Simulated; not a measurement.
# Collinear magnetic orders of GdSi2Os2, part 2 of 2

Wanted: the moments of GdSi2Os2 and the energy of each order that was tried.

Plane-wave spin-polarised DFT; first run at PBEsol with U = 6 eV on Gd f; each input names its own settings.

So far, largest site moment (μB): step 2 (run 1 (ferro +)) 7.09; step 3 (order 2, typed as antiferro q=(0,0,1/2) +−) 7.08.

In doubt: couplings from runs with rigid moments are approximate, which bears on exchange couplings and what follows from them.

### 4. Start 3: antiferro q=(0,1/2,0) +−

Level of this step: PBEsol with U = 6 eV on Gd f; plane-wave spin-polarised DFT, collinear, default PAW files, self-consistent single point.

The density is converged from the given moments; the state reached depends on that start.

This order needs a doubled cell of 10 atoms.

This run holds the same structure in another cell (b 5.663 → 11.327 Å, c 11.327 → 5.663 Å).

The input, input.yaml:

```yaml
crystal:
  lattice:
    - [-2.0908691846, 2.0908691846, 4.8300593166]
    - [4.1817383692, -4.1817383692, 9.6601186332]
    - [2.0908691846, 2.0908691846, -4.8300593166]
  atoms:
    - { symbol: Gd, position: [0.0, 0.0, 0.0], spin: 7.0 }
    - { symbol: Gd, position: [0.0, 0.5, 0.0], spin: -7.0 }
    - { symbol: Si, position: [0.63106548, 0.31553274, 0.0] }
    - { symbol: Si, position: [0.63106548, 0.81553274, 0.0] }
    - { symbol: Si, position: [0.36893452, 0.18446726, 0.0] }
    - { symbol: Si, position: [0.36893452, 0.68446726, 0.0] }
    - { symbol: Os, position: [0.75, 0.125, 0.5] }
    - { symbol: Os, position: [0.75, 0.625, 0.5] }
    - { symbol: Os, position: [0.25, 0.375, 0.5] }
    - { symbol: Os, position: [0.25, 0.875, 0.5] }
magnetization:
  spin_polarized: true
kpoints:
  mp_grid: { grid: [14, 7, 14] }
hamiltonian:
  xc: pbesol
  hubbard:
    sites: [{ species: Gd, l: f, u_eff: 6.0 }]
    projectors: ortho-atomic
scf:
  occupations: { method: fermi_dirac, width: 0.1 }
  lower_state_search: "off"
checkpoint:
  write: ground.run
  compress: false
  write_wavefunctions: false
  write_every: 100000
```

Started as:

```console
$ dft run input.yaml --threads 4 --pin off --max-ram 8192MiB --backend cpu --events-out ev --progress --plain --runs-dir out
```

Numbers of over 12 decimals in the logs are rounded to 6 here.

Log:

```text
[...]
Crystal: 10 atoms, lattice volume = 168.926 Å³
Basis set: ecut = 420 eV, 3303 PW (Γ)
Bands: 78, of which v1, the nominal top of the filled ones, is band 58 counted from 1 (57 counted from 0)
Symmetry: 4 space group operations
[...]
k-points: 372 of 1372
[...]
Starting moments: Σ|m| = 14 μB on 2 of 10 sites
[...]
Free energy (F): -65953.018704 eV
[...]
Internal energy: -65952.842703 eV  (E = F + TS)
E sigma→0 (E₀):  -65952.930703 eV
Entropy (-TS):   -0.176001 eV (-17.600 meV/atom)
Fermi energy:    16.359847 eV
[...]
Occupation matrices written to <dir>
[key lines of the parts left out:]
SCF converged after 13 iterations
Magnetization: 0.0000 μB (58.0000 up, 58.0000 down)
```

The job ended after 2.3 min (4 threads of Arm Neoverse V1, shared host; peak memory 6.4 GiB; 9.2 min of CPU time).

Site moment by atom:

```
atom  site moment (μB)
 Gd1              7.08
 Gd2             -7.08
 Si3              0.00
 Si4              0.00
 Si5              0.00
 Si6              0.00
 Os7             -0.01
 Os8              0.01
 Os9              0.01
Os10             -0.01
```

The run ends antiferromagnetic, with moments up to 7.08 μB, 0.615 meV an atom above the first run in free energy.

### 5. Order 4, typed as antiferro q=(1/2,1/2,1/2) +−

This order needs a doubled cell of 10 atoms.

This run holds the same structure in another cell (a 5.663 → 11.327 Å, b 11.327 → 9.660 Å, c 5.663 → 4.182 Å, α 136.7 → 90.0°, β 136.7 → 68.3°, γ 62.9 → 31.5°).

input.yaml, the sections that differ from step 4:

```yaml
crystal:
  lattice:
    - [-4.1817383692, 4.1817383692, 9.6601186332]
    - [0.0, 0.0, 9.6601186332]
    - [0.0, 4.1817383692, 0.0]
  atoms:
    - { symbol: Gd, position: [0.0, 0.0, 0.0], spin: 7.0 }
    - { symbol: Gd, position: [0.5, 0.0, 0.0], spin: -7.0 }
    - { symbol: Si, position: [0.0, 0.63106548, 0.0] }
    - { symbol: Si, position: [0.5, 0.63106548, 0.0] }
    - { symbol: Si, position: [0.0, 0.36893452, 0.0] }
    - { symbol: Si, position: [0.5, 0.36893452, 0.0] }
    - { symbol: Os, position: [0.0, 0.25, 0.5] }
    - { symbol: Os, position: [0.5, 0.25, 0.5] }
    - { symbol: Os, position: [0.5, 0.75, 0.5] }
    - { symbol: Os, position: [0.0, 0.75, 0.5] }
kpoints:
  mp_grid: { grid: [7, 14, 14] }
# magnetization, hamiltonian, scf, checkpoint: as in step 4
```

Log:

```text
[...]
Free energy (F): -65953.011075 eV
[...]
Internal energy: -65952.834746 eV  (E = F + TS)
E sigma→0 (E₀):  -65952.922910 eV
Entropy (-TS):   -0.176329 eV (-17.633 meV/atom)
Fermi energy:    16.359946 eV
[...]
Occupation matrices written to <dir>
[key lines of the parts left out:]
SCF converged after 13 iterations
Magnetization: 0.0000 μB (58.0000 up, 58.0000 down)
```

It took 63 s on 4 threads; peak memory 2.8 GiB; 4.1 min of CPU time.

The run ends antiferromagnetic, with moments up to 7.07 μB, 1.38 meV an atom above the first run in free energy.

### 6. Ranking

Lowest of the starts tried; no proof of the ground state. Ranking, by row:

```
                 typed order        final state  order kept  energy over the lowest (meV an atom)  energy (meV a magnetic atom)  largest moment (μB)  net moment (μB a cell)  atoms
                     ferro +      ferromagnetic         yes                                     0                             0                7.092                   7.172      5
    antiferro q=(0,1/2,0) +-  antiferromagnetic         yes                                 0.615                         3.077                7.079                       0     10
    antiferro q=(0,0,1/2) +-  antiferromagnetic         yes                                 0.705                         3.526                7.078                       0     10
antiferro q=(1/2,1/2,1/2) +-  antiferromagnetic         yes                                 1.378                         6.891                7.066                       0     10
```

### 7. Check by the couplings

Couplings from a run on the lowest state (rigid moments), the nearest shells, then any above a tenth of the largest J:

```
 pair  distance (Å)  mean J (meV)  range within the shell (meV)
Gd–Gd          4.18        0.0240                             0
Gd–Gd          5.66         0.418                             0
Gd–Gd          5.91       -0.0549                             0
Gd–Gd          8.19        0.0230                             0
Gd–Gd          8.36       -1.4e-4                             0
Gd–Gd          9.35      -0.00791                             0
Gd–Gd          9.66        0.0741                             0
Gd–Gd         10.10       -0.0125                             0
```

With E = −Σ J e·e over ordered pairs, summed pair by pair out to 11.70 Å, the orders cost (meV a magnetic atom):

```
                 typed order  self-consistent  from the couplings
                     ferro +              0.0                 0.0
    antiferro q=(0,1/2,0) +-              3.1                 3.3
    antiferro q=(0,0,1/2) +-              3.5                 3.5
antiferro q=(1/2,1/2,1/2) +-              6.9                 6.9
```

### 8. Outcome

```
lowest state found                : ferromagnetic (typed ferro +)
largest site moment in that state : 7.09 μB
net moment a cell in that state   : 7.17 μB
next state                        : antiferromagnetic, 3.08 meV a magnetic atom higher
```

What this shows: Of the runs that finished, the ferromagnetic state from the start «ferro +» lies lowest, with moments up to 7.09 μB, 3.1 meV a magnetic atom below the next, an antiferromagnetic state. The moments on Gd change by no more than 1 % between the orders, so they keep their size. A coupling run on the lowest state with moments reads a negative rotation (-0.48 meV a cell at q = (0.07, -0.14, 0.14) of its cell, a point of a coarse mesh), so another order, collinear or not, may lie lower; for orders in the ranking the self-consistent energies outweigh this reading. The couplings rank the orders as the self-consistent runs do; the largest miss is 0.257 meV, on an order at 3.08 meV. These are free energies at a smearing of 0.1 eV; extrapolated to zero width the step to the next state is 3.79 meV a magnetic atom.

**Limits.** Only free energies at a smearing of 0.1 eV are compared; with states at the Fermi level the differences shift at zero width. Only 4 distinct end states were reached, which is no proof of the ground state: further patterns and wavevectors are not in the ranking. The cell is a computed entry of a database, at its computed volume; whether it is the phase that this substance takes at low temperature was not checked, so the results belong to this structure alone. The program's own search for lower states was off in the run that this rests on. The 4f shell is half filled, so it carries no orbital moment to first order.

[Logs and program files are shortened in this print: banners, set-up blocks, solver, clock and traceback lines can be left out without a mark of their own.]

[Logs are printed without paths, hosts, clocks, repeated set-up lines and the standing remarks that a program may print on its own settings, such as how far it seeks lower states.]

[Hosts, paths, dates, database ids (printed as entryN), source tags and the programs' standing remarks are cut or masked in the printed files.]

[Where a cell is said to come from a database of computed structures, the database is the Materials Project.]
